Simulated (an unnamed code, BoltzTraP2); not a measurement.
## Band extrema and thermoelectric coefficients of PbO (Litharge)

Wanted: the gap, valleys, effective masses and constant-relaxation-time transport of PbO (Litharge).

Method: DFT LDA, scalar-relativistic, plane waves, PAW, in the unnamed code.

The database entry behind the starting cell differs from later determinations by our own check (an axis about 0.4 % long against later determinations), so it need not match the best structure at ambient conditions.

## (1) The structure

Symmetry: P4/nmm, No. 129, tetragonal system. The conventional cell has a = 3.990 Å, b = 3.990 Å, c = 5.010 Å, α = 90.00°, β = 90.00°, γ = 90.00°. Pb has 4 O at 2.33 Å nearest. Nearest to O lie 4 Pb at 2.33 Å. Farther neighbours and most contacts between anions are not listed.

## (2) A first look on a coarse mesh

A coarse mesh with broad smearing shows cheaply whether there is a gap and how far the cell is from rest. The later settings follow from it.

The input, input.yaml:

```yaml
crystal:
  lattice:
    - [3.99, 0.0, 0.0]
    - [0.0, 3.99, 0.0]
    - [0.0, 0.0, 5.01]
  atoms:
    - { symbol: Pb, position: [0.0, 0.5, 0.24] }
    - { symbol: Pb, position: [0.5, 0.0, 0.76] }
    - { symbol: O, position: [0.0, 0.0, 0.0] }
    - { symbol: O, position: [0.5, 0.5, 0.0] }
kpoints:
  mp_grid: { grid: [4, 4, 4] }
hamiltonian:
  xc: lda
scf:
  occupations: { method: gaussian, width: 0.05 }
output:
  forces: true
  stress: true
  eigenvalues: true
```

Run with:

```
$ dft run input.yaml --threads 4 --pin off --max-ram 9216MiB --backend cpu --events-out ev --progress --plain --runs-dir out
```

Numbers of over 12 decimals in the logs are rounded to 6 here.

Output:

```text
Engine: dft, aarch64-unknown-linux-gnu
Pseudopotentials: kind: paw
Pseudopotential: Pb, paw, valence charge 14, recommended cutoff 420 eV (normal), Pb.paw
Pseudopotential: O, paw, valence charge 6, recommended cutoff 420 eV (normal), O.paw
Functional definition: SPW92
  exchange = slater_x
  correlation = pw_c
Crystal: 4 atoms, lattice volume = 79.760 Å³
Basis set: ecut = 420 eV, 1569 PW (Γ)
Bands: 24, of which v1, the nominal top of the filled ones, is band 20 counted from 1 (19 counted from 0)
Symmetry: 16 space group operations
Space group: P4/nmm (ITA 129), of the structure as read, at distance tolerance 4.3e-5 Å
k-points: 18 of 64
Non-local potential: Pb, projectors of the file, l = 0: 2, l = 1: 2, l = 2: 2, l = 3: 2
Non-local potential: O, projectors of the file, l = 0: 2, l = 1: 2, l = 2: 1
PAW form: soft (Blöchl's): semilocal exchange-correlation on the pseudo side does not see the compensation charge
PAW frozen core: Pb, regenerated for the run's functional, and the local potential with it (the file was generated under x = pbe(κ = 0.804, μ = 0.219515), c = pbe(β = 0.066725))
PAW frozen core: O, regenerated for the run's functional, and the local potential with it (the file was generated under x = pbe(κ = 0.804, μ = 0.219515), c = pbe(β = 0.066725))
PAW one-centre angular grid: Pb, 590 points (default); XC on 64 Gauss nodes
PAW one-centre angular grid: O, 110 points (default); XC on 64 Gauss nodes
Initial density: superposition of atomic densities (neutral atoms: chi_scale 0, normalization atom), corrected by the library's trained network
Initial wavefunctions: pseudopotential atomic-orbital guess
Functional: x = slater, c = lda
SCF iter   1: F=—  HF=-24314.562352 eV  |F-HF|=—  |Δ(HF+E_count)|=         —  Δρ=1.44e-2  dr2=1.69e-1  ethr=1.77e-3  ⟨swp⟩=6.0  Hψ=1950  notcnv=0
preconditioner: auto → Resta (q_TF=auto, 2.432 Å⁻¹)  ε∞=4.1  [insulator: Δε(μ)=0.962 eV  Ē_g=15.048 eV  σ=0.050 eV  W_gap=1.00  n_scr=18 (ndim 8)  ℏωp=26.3 eV  f_vac=0.035  D(μ)=0.00/eV (n_scr^D=0)  ε∞_Penn≈4.1]
SCF iter   2: F=—  HF=-24314.535213 eV  |F-HF|=—  |Δ(HF+E_count)|=   2.71e-2  Δρ=7.16e-3  dr2=3.12e-2  ethr=4.23e-4  ⟨swp⟩=2.3  Hψ=762  notcnv=0
SCF iter   3: F=—  HF=-24314.528617 eV  |F-HF|=—  |Δ(HF+E_count)|=   6.60e-3  Δρ=1.81e-3  dr2=1.65e-3  ethr=7.80e-5  ⟨swp⟩=2.0  Hψ=610  notcnv=0
SCF iter   4: F=—  HF=-24314.528025 eV  |F-HF|=—  |Δ(HF+E_count)|=   5.92e-4  Δρ=2.95e-4  dr2=7.05e-5  ethr=4.12e-6  ⟨swp⟩=2.1  Hψ=663  notcnv=0
SCF iter   5: F=—  HF=-24314.528029 eV  |F-HF|=—  |Δ(HF+E_count)|=   4.01e-6  Δρ=4.77e-5  dr2=3.21e-6  ethr=1.76e-7  ⟨swp⟩=2.0  Hψ=567  notcnv=0
SCF iter   6: F=—  HF=-24314.528029 eV  |F-HF|=—  |Δ(HF+E_count)|=   3.62e-8  Δρ=1.86e-5  dr2=5.38e-7  ethr=8.02e-9  ⟨swp⟩=1.6  Hψ=500  notcnv=0
SCF iter   7: F=-24314.528029 eV  HF=-24314.528029 eV  |F-HF|=1.12e-9  |Δ(HF+E_count)|=   2.11e-8  Δρ=2.61e-6  dr2=5.45e-9  ethr=2.50e-10  ⟨swp⟩=6.6  Hψ=2077  notcnv=0
SCF 1 converged in 7 iterations: F = -24314.528029 eV  dr2 = 5.45e-9
  greatest PAW one-centre occupation: 0.984 electrons in one spin orbital (limit 2), on the Pb atom at site 1 (counted from 0), in its partial waves of l = 2
SCF converged after 7 iterations
Free energy (F): -24314.528029 eV
Harris-Foulkes:  -24314.528029 eV  (|F-HF|=1.12e-9)
Internal energy: -24314.528029 eV  (E = F + TS)
E sigma→0 (E₀):  -24314.528029 eV
Fermi energy:    8.586833 eV
--- Per-component energies (eV) ---
  E_band       = -117.928821
  E_kinetic    = 925.196837
  E_local      = -3101.018394  (includes V_loc(G=0)·N_el)
  E_nonlocal   = 809.942883
  E_hartree    = 1224.251844
  E_xc         = -582.036416
  E_vxc        = -452.036923  (∫ρ·V_xc dr)
  E_paw        = -20500.538136  (= ΣΔE_a)
  E_vpaw       = -748.523712  (= ΣTr[D̂ρ^β])
  E_aug_tail   = 0.004905  (compensation charges beyond the density's cutoff)
  E_ewald      = -3090.369968
  E_core_change = 0.038416  (= ΣΔE_core)
  E_smearing   = -0.000000  (= −TS)
  E_closure    = 0.000000  (closes the sum)
  Σ components = -24314.528029   (vs F -24314.528029, Δ=0.00e0)
--- Forces (eV/Å), atoms counted from 1 ---
  atom   1  Pb     0.00000000     0.00000000    -0.60859855
  atom   2  Pb     0.00000000     0.00000000     0.60859855
  atom   3  O      0.00000000     0.00000000    -0.00000000
  atom   4  O      0.00000000     0.00000000     0.00000000
  max |Σ_I F_I| component: 0.00e0 eV/Å
--- Stress (GPa, compression-positive) ---
       -3.656921       0.000000       0.000000
        0.000000      -3.656921       0.000000
        0.000000       0.000000      -3.486089
  P = ⅓ Tr σ = -3.6000 GPa (-36.000 kbar)
--- Band table (eV; the first three rows and the last of 18) ---
  k-point 0: bands = [... 16 lower, 6.4160, 6.4896, 6.4896, 8.0262, 10.3988, 13.5065, 13.5455, 13.5455]
  k-point 1: bands = [... 16 lower, 6.3943, 6.4763, 6.4763, 7.7017, 10.0353, 12.4737, 12.4737, 12.9637]
  k-point 2: bands = [... 16 lower, 6.3735, 6.4595, 6.4595, 7.1288, 9.9396, 11.9060, 11.9060, 12.2209]
  k-point 17: bands = [... 16 lower, 5.7726, 5.7726, 7.1064, 7.1064, 11.4293, 11.4293, 12.7298, 12.7298]
```

Run time: 1.1 s. Hardware: 4 threads of Arm Neoverse V2, shared host; peak memory 0.34 GiB.

Reading the cycles: dr2 is the Hartree energy of the density residual (eV), the measure of convergence; HF is the Harris–Foulkes estimate of the energy, which meets the free energy F at convergence.

A gap read on the k-mesh alone can miss the band edges.

This step gave:

| Item | Value |
| --- | --- |
| free energy | -24314.5280 eV |
| pressure | -3.600 GPa |
| energy per atom | -6078.6320 eV |
| volume per atom | 19.94 Å³ |
| VBM k | 0, 0, 0 |
| CBM k | -0.5, -0.5, 0 |
| gap on the ground-state mesh | 1.123 eV |
| direct gap on the ground-state mesh | 2.040 eV |

Force by atom:

```
atom  x (eV/Å)  y (eV/Å)  z (eV/Å)   size
 Pb1     0.000     0.000    -0.609  0.609
 Pb2     0.000     0.000     0.609  0.609
  O3     0.000     0.000     0.000  0.000
  O4     0.000     0.000     0.000  0.000
```

The cell starts stretched (-3.6 GPa), and the mesh shows a gap of 1.12 eV.

## (3) The cell as tabulated

The cell keeps its given size, so that the results do not carry the functional's error in volume. The ions relax in it.

input.yaml, the sections that differ from step 2:

```yaml
kpoints:
  mp_grid: { grid: [8, 8, 6] }
scf:
  occupations: { method: gaussian, width: 0.02 }
output:
  forces: true
  stress: true
  eigenvalues: true
  populations: true
relax:
  adjacent_minimum: "off"
  f_tol: 0.001
  max_steps: 60
# crystal, hamiltonian: as in step 2
```

Output:

```text
Warning: output.stress: scf.convergence.dr2_threshold = 1e-9 eV (the default of a walk held to its f_tol) is looser than the 4e-10 eV advised for a printed stress (1e-10 eV for each atom of the cell: 4). What an SCF threshold leaves in a stress goes as its square root, and in the free energy as the threshold itself, and one threshold admits the most on a small cell: [figures from the program's tests cut] Every solve  [...]
[...]
Crystal: 4 atoms, lattice volume = 79.760 Å³
Basis set: ecut = 420 eV, 1569 PW (Γ)
Bands: 24, of which v1, the nominal top of the filled ones, is band 20 counted from 1 (19 counted from 0)
Symmetry: 16 space group operations
[...]
k-points: 60 of 384
[...]
SCF iter   1: F=—  HF=-24314.568329 eV  |F-HF|=—  |Δ(HF+E_count)|=         —  Δρ=1.46e-2  dr2=1.73e-1  ethr=1.77e-3  ⟨swp⟩=6.2  Hψ=6582  notcnv=0
[...]
SCF iter   7: F=-24314.533278 eV  HF=-24314.533278 eV  |F-HF|=8.59e-10  |Δ(HF+E_count)|=   6.21e-8  Δρ=3.79e-6  dr2=9.79e-9  ethr=2.50e-10  ⟨swp⟩=5.0  Hψ=7298  notcnv=0
SCF 1 converged in 7 iterations: F = -24314.533278 eV  dr2 = 9.79e-9
[...]
relax step   1: F+E_penalty+E_count = -24314.53327837 eV  Δ(F+E_penalty+E_count) = +0.000e0 eV  max|allowed force component| = 6.050e-1 eV/Å  Δτ_max = 0.0000 Å  (7 SCF iters, dr2 threshold 1.00e-7 eV, accepted)
[...]
iter 1 solved again at ethr=1.13e-4 eV; its pass at ethr=3.10e-3 eV (dr2=4.52e-2 eV) is discarded
[...]
SCF iter   5: F=-24314.512509 eV  HF=-24314.512508 eV  |F-HF|=1.50e-6  |Δ(HF+E_count)|=   8.67e-6  Δρ=7.96e-5  dr2=6.30e-6  ethr=5.72e-8  ⟨swp⟩=6.0  Hψ=7518  notcnv=0
SCF 2 converged in 5 iterations: F = -24314.512509 eV  dr2 = 6.30e-6
relax step   2: F+E_penalty+E_count = -24314.51250921 eV  Δ(F+E_penalty+E_count) = +2.077e-2 eV  max|allowed force component| = 8.502e-1 eV/Å  Δτ_max = 0.0897 Å  (5 SCF iters, dr2 threshold 2.29e-5 eV, rejected (line search))
SCF iter   1: F=—  HF=-24314.560598 eV  |F-HF|=—  |Δ(HF+E_count)|=         —  Δρ=4.92e-3  dr2=1.45e-2  ethr=3.45e-4  ⟨swp⟩=5.0  Hψ=4820  notcnv=0
[...]
SCF iter   6: F=-24314.556318 eV  HF=-24314.556317 eV  |F-HF|=3.83e-8  |Δ(HF+E_count)|=   1.87e-7  Δρ=8.97e-6  dr2=8.67e-8  ethr=2.50e-10  ⟨swp⟩=5.2  Hψ=7570  notcnv=0
SCF 3 converged in 6 iterations: F = -24314.556318 eV  dr2 = 8.67e-8
relax step   3: F+E_penalty+E_count = -24314.55631754 eV  Δ(F+E_penalty+E_count) = -2.304e-2 eV  max|allowed force component| = 2.401e-2 eV/Å  Δτ_max = 0.0394 Å  (6 SCF iters, dr2 threshold 1.00e-7 eV, accepted)
[...]
relax step   4: F+E_penalty+E_count = -24314.55635306 eV  Δ(F+E_penalty+E_count) = -3.552e-5 eV  max|allowed force component| = 2.152e-4 eV/Å  Δτ_max = 0.0015 Å  (5 SCF iters, dr2 threshold 3.60e-8 eV, accepted)
[...]
SCF iter   3: F=-24314.556353 eV  HF=-24314.556353 eV  |F-HF|=1.27e-10  |Δ(HF+E_count)|=  5.09e-10  Δρ=4.37e-7  dr2=1.58e-10  ethr=2.50e-12  ⟨swp⟩=5.0  Hψ=4774  notcnv=0
SCF 5 converged in 3 iterations: F = -24314.556353 eV  dr2 = 1.58e-10
relax step   5: F+E_penalty+E_count = -24314.55635306 eV  Δ(F+E_penalty+E_count) = +0.000e0 eV  max|allowed force component| = 2.172e-4 eV/Å  Δτ_max = 0.0000 Å  (3 SCF iters, accepted)
SCF converged after 3 iterations
Free energy (F): -24314.556353 eV
[...]
Internal energy: -24314.556353 eV  (E = F + TS)
E sigma→0 (E₀):  -24314.556353 eV
Fermi energy:    8.705644 eV
[...]
--- Forces (eV/Å), atoms counted from 1 ---
  atom   1  Pb     0.00000000     0.00000000     0.00021716
  atom   2  Pb     0.00000000     0.00000000    -0.00021716
  atom   3  O      0.00000000     0.00000000     0.00000000
  atom   4  O      0.00000000     0.00000000    -0.00000000
  max |Σ_I F_I| component: 5.55e-17 eV/Å
--- Stress (GPa, compression-positive) ---
       -2.014610       0.000000       0.000000
        0.000000      -2.014610       0.000000
        0.000000       0.000000      -0.842454
  P = ⅓ Tr σ = -1.6239 GPa (-16.239 kbar)
--- Band table (eV; the first three rows and the last of 60) ---
  k-point 0: bands = [... 16 lower, 6.3300, 6.3300, 6.3752, 8.0345, 10.3449, 13.3220, 13.7701, 13.7701]
  k-point 1: bands = [... 16 lower, 6.3244, 6.3244, 6.3642, 7.9172, 10.1014, 13.0572, 13.0572, 13.2093]
  k-point 2: bands = [... 16 lower, 6.3112, 6.3112, 6.3435, 7.5245, 9.8356, 12.3569, 12.3569, 12.5922]
  k-point 59: bands = [... 16 lower, 5.8842, 5.8842, 6.9822, 6.9822, 11.6038, 11.6038, 12.7498, 12.7498]
--- Relaxed structure (5 steps of the walk, 4 accepted, 0 SCFs on fresh bases) ---
  F+E_penalty+E_count = -24314.55635306 eV   max|allowed force component| = 2.172e-4 eV/Å
  atoms:
    - { symbol: Pb, position: [0, 0.5, 0.232423] }
    - { symbol: Pb, position: [0.5, 0, 0.767577] }
    - { symbol: O, position: [0, 0, 0.0] }
    - { symbol: O, position: [0.5, 0.5, 0.0] }
--- Löwdin populations: 4 sites ---
  site symbol       q [e]
     0     Pb     13.2039
     1     Pb     13.2039
     2      O      6.7192
     3      O      6.7192
  spilling = 0.003841 (of n_electrons = 40.000000)
```

Run time: 7 s. Hardware: 4 threads; peak memory 0.42 GiB; 26 s of CPU time.

The steps of the relaxation:

```
step  energy less that of the first step (eV)  largest force component (eV/Å)
   1                                   0.0000                          0.6050
   2                                   0.0208                          0.8502
   3                                  -0.0230                          0.0240
   4                                  -0.0231                          0.0002
   5                                  -0.0231                          0.0002
```

Relaxation step 2 was tried and not accepted.

Forces are held to the 16 operations that the run works with; a distortion that breaks them can't arise in this run.

The atoms that moved most (Å):

```
atom     dx     dy      dz  length
 Pb2  0.000  0.000   0.038   0.038
 Pb1  0.000  0.000  -0.038   0.038
```

The relaxed structure:

```xyz
4
Lattice="3.9900 0.0000 0.0000 0.0000 3.9900 0.0000 0.0000 0.0000 5.0100" Properties=species:S:1:pos:R:3 pbc="T T T"
Pb    0.0000    1.9950    1.1644
Pb    1.9950    0.0000    3.8456
O     0.0000    0.0000    0.0000
O     1.9950    1.9950    0.0000
```

This step gave:

```
free energy                         : -24314.5564 eV
pressure                            : -1.624 GPa
energy per atom                     : -6078.6391 eV
VBM k                               : 0, 0.125, 0
gap on the ground-state mesh        : 1.286 eV
direct gap on the ground-state mesh : 2.184 eV
```

The relaxation ends 5.8 meV an atom lower, with a largest force component of 2.2e-4 eV/Å.

## (4) Bands over the whole zone

A mesh of 14×14×12 points at fixed density shows where the extrema lie and feeds the interpolation.

The input, input.yaml:

```yaml
crystal:
  lattice:
    - [3.99, 0.0, 0.0]
    - [0.0, 3.99, 0.0]
    - [0.0, 0.0, 5.01]
  atoms:
    - { symbol: Pb, position: [0.0, 0.5, 0.2324226733] }
    - { symbol: Pb, position: [0.5, 0.0, 0.7675773267] }
    - { symbol: O, position: [0.0, 0.0, 0.0] }
    - { symbol: O, position: [0.5, 0.5, 0.0] }
kpoints:
  mp_grid: { grid: [8, 8, 6] }
  band_path:
    path:
      - [[0.0, 0.0, 0.0], [0.0, 0.5, 0.0], [0.5, 0.5, 0.0], [0.0, 0.0, 0.0], [0.0, 0.0, 0.5], [0.0, 0.5, 0.5], [0.5, 0.5, 0.5], [0.0, 0.0, 0.5]]
      - [[0.0, 0.5, 0.0], [0.0, 0.5, 0.5]]
      - [[0.5, 0.5, 0.0], [0.5, 0.5, 0.5]]
    npoints: 8
hamiltonian:
  xc: lda
scf:
  occupations: { method: gaussian, width: 0.01 }
  n_extra_bands: 10
output:
  eigenvalues: true
  boltztrap: { nscf_kmesh: [14, 14, 12] }
checkpoint:
  read: start.run
  write: ck
  compress: false
  write_wavefunctions: false
  write_every: 100000
```

Output:

```text
[...]
Crystal: 4 atoms, lattice volume = 79.760 Å³
Basis set: ecut = 420 eV, 1569 PW (Γ)
Bands: 30, of which v1, the nominal top of the filled ones, is band 20 counted from 1 (19 counted from 0)
Symmetry: 16 space group operations
[...]
k-points: 60 of 384
[...]
SCF iter   1: F=—  HF=-24314.556353 eV  |F-HF|=—  |Δ(HF+E_count)|=         —  Δρ=2.09e-7  dr2=3.71e-11  ethr=9.29e-8  ⟨swp⟩=4.4  Hψ=14951  notcnv=0
eigensolver tolerance schedule: the retry pair's looser diagonalisation over-reported the residual by 1002536.63 of it (diagonalisation noise at an unbounded share of the residual, at the tolerance the schedule requests for it); recorded, not acted on — ethr = c·dr2/N_el stays at c = 1.0e-1
[...]
SCF iter   2: F=-24314.556353 eV  HF=-24314.556353 eV  |F-HF|=1.86e-10  |Δ(HF+E_count)|=   1.57e-7  Δρ=5.33e-7  dr2=2.11e-10  ethr=1.00e-12  ⟨swp⟩=6.8  Hψ=7347  notcnv=0
SCF 1 converged in 2 iterations: F = -24314.556353 eV  dr2 = 2.11e-10
[...]
NSCF: frozen V_eff on 75 k-points
[...]
SCF converged after 2 iterations
Free energy (F): -24314.556353 eV
[...]
Internal energy: -24314.556353 eV  (E = F + TS)
E sigma→0 (E₀):  -24314.556353 eV
Fermi energy:    8.705563 eV
[...]
--- Band table (eV; the first three rows and the last of 60) ---
  k-point 0: bands = [... 16 lower, 6.3300, 6.3300, 6.3752, 8.0345, 10.3449, 13.3220, 13.7701, 13.7701, ... 6 higher]
  k-point 1: bands = [... 16 lower, 6.3244, 6.3244, 6.3642, 7.9172, 10.1014, 13.0571, 13.0571, 13.2093, ... 6 higher]
  k-point 2: bands = [... 16 lower, 6.3112, 6.3112, 6.3435, 7.5245, 9.8356, 12.3569, 12.3569, 12.5922, ... 6 higher]
  k-point 59: bands = [... 16 lower, 5.8842, 5.8842, 6.9822, 6.9822, 11.6038, 11.6038, 12.7498, 12.7498, ... 6 higher]
```

It took 6.6 s on 4 threads; peak memory 0.51 GiB.

The electronic bands at the labelled points (eV, zero at the Fermi level of the run; v1 is the highest filled band, c1 the lowest empty one):

```
    point     v4     v3     v2     v1    c1    c2    c3    c4
        Γ  -2.38  -2.38  -2.33  -0.67  1.64  4.62  5.07  5.07
  halfway  -3.14  -2.78  -2.60  -0.80  2.84  2.94  4.74  5.37
        X  -3.72  -3.72  -2.24  -2.24  2.73  2.73  5.77  5.77
  halfway  -2.80  -2.80  -2.07  -2.07  1.93  1.93  4.80  4.80
        M  -2.23  -2.23  -1.72  -1.72  0.64  0.64  4.64  4.64
  halfway  -3.43  -3.38  -1.95  -1.06  2.54  2.79  4.11  4.36
        Γ  -2.38  -2.38  -2.33  -0.67  1.64  4.62  5.07  5.07
  halfway  -2.39  -2.39  -2.35  -0.95  1.23  3.96  3.96  4.22
        Z  -2.40  -2.40  -2.37  -1.48  1.09  3.40  3.40  3.55
  halfway  -2.96  -2.80  -1.81  -1.49  1.67  2.30  4.01  5.88
        R  -3.69  -3.69  -1.59  -1.59  2.42  2.42  5.69  5.69
  halfway  -2.44  -2.44  -2.07  -2.07  2.81  2.81  3.97  3.97
        A  -2.82  -2.82  -1.72  -1.72  2.90  2.90  4.04  4.04
  halfway  -3.50  -2.21  -1.95  -1.63  1.79  3.11  3.15  5.73
        Z  -2.40  -2.40  -2.37  -1.48  1.09  3.40  3.40  3.55
jump to X  -3.72  -3.72  -2.24  -2.24  2.73  2.73  5.77  5.77
  halfway  -3.71  -3.71  -1.87  -1.87  2.57  2.57  5.87  5.87
        R  -3.69  -3.69  -1.59  -1.59  2.42  2.42  5.69  5.69
jump to M  -2.23  -2.23  -1.72  -1.72  0.64  0.64  4.64  4.64
  halfway  -2.54  -2.54  -1.72  -1.72  1.46  1.46  4.86  4.86
        A  -2.82  -2.82  -1.72  -1.72  2.90  2.90  4.04  4.04
```

On this path the gap is indirect, 1.29 eV, with the valence top between Γ and X and the conduction bottom at M. The least direct gap is 2.17 eV.

## (5) Locating the extrema

An extremum need not lie on a mesh point. Small steps around each candidate give slope and curvature, and a Newton step moves towards the true extremum.

input.yaml, the sections that differ from step 4:

```yaml
kpoints:
  mp_grid: { grid: [8, 8, 6] }
output:
  eigenvalues: true
  eigenstates:
    kpoints:
      - [0.0, 0.142857143, 0.0]
      - [0.033183633, 0.142857143, 0.0]
      - [0.0, 0.176040776, 0.0]
      - [0.0, 0.142857143, 0.041666667]
      - [0.023464372, 0.166321515, 0.0]
      - [0.023464372, 0.119392771, 0.0]
      - [0.023464372, 0.142857143, 0.029462783]
      - [0.023464372, 0.142857143, -0.029462783]
      - [0.0, 0.166321515, 0.029462783]
      - [0.0, 0.166321515, -0.029462783]
      - [-0.033183633, 0.142857143, 0.0]
      - [0.0, 0.10967351, 0.0]
      - [0.0, 0.142857143, -0.041666667]
      - [-0.023464372, 0.119392771, 0.0]
      - [-0.023464372, 0.166321515, 0.0]
      - [-0.023464372, 0.142857143, -0.029462783]
      - [-0.023464372, 0.142857143, 0.029462783]
      - [0.0, 0.119392771, -0.029462783]
      - [0.0, 0.119392771, 0.029462783]
# crystal, hamiltonian, scf, checkpoint: as in step 4
```

Output:

```text
[...]
Crystal: 4 atoms, lattice volume = 79.760 Å³
Basis set: ecut = 420 eV, 1569 PW (Γ)
Bands: 30, of which v1, the nominal top of the filled ones, is band 20 counted from 1 (19 counted from 0)
Symmetry: 16 space group operations
[...]
k-points: 60 of 384
[...]
SCF iter   2: F=-24314.556353 eV  HF=-24314.556353 eV  |F-HF|=1.86e-10  |Δ(HF+E_count)|=   1.57e-7  Δρ=5.33e-7  dr2=2.11e-10  ethr=1.00e-12  ⟨swp⟩=6.8  Hψ=7347  notcnv=0
SCF 1 converged in 2 iterations: F = -24314.556353 eV  dr2 = 2.11e-10
[...]
SCF converged after 2 iterations
Free energy (F): -24314.556353 eV
[...]
Internal energy: -24314.556353 eV  (E = F + TS)
E sigma→0 (E₀):  -24314.556353 eV
Fermi energy:    8.705563 eV
[...]
--- Band table (eV; the first three rows and the last of 60) ---
  k-point 0: bands = [... 16 lower, 6.3300, 6.3300, 6.3752, 8.0345, 10.3449, 13.3220, 13.7701, 13.7701, ... 6 higher]
  k-point 1: bands = [... 16 lower, 6.3244, 6.3244, 6.3642, 7.9172, 10.1014, 13.0571, 13.0571, 13.2093, ... 6 higher]
  k-point 2: bands = [... 16 lower, 6.3112, 6.3112, 6.3435, 7.5245, 9.8356, 12.3569, 12.3569, 12.5922, ... 6 higher]
  k-point 59: bands = [... 16 lower, 5.8842, 5.8842, 6.9822, 6.9822, 11.6038, 11.6038, 12.7498, 12.7498, ... 6 higher]
```

Run time: 1.9 s. Hardware: 4 threads; peak memory 0.4 GiB; 6.7 s of CPU time.

(Part 1 of 4 ends here.)

[Launcher and loader lines and one remark on files are left out of these logs.]

[Logs are printed without paths, hosts, clocks, repeated set-up lines and the standing remarks that a program may print on its own settings, such as how far it seeks lower states.]

[Hosts, paths, dates, database ids (printed as entryN), source tags and the programs' standing remarks are cut or masked in the printed files.]
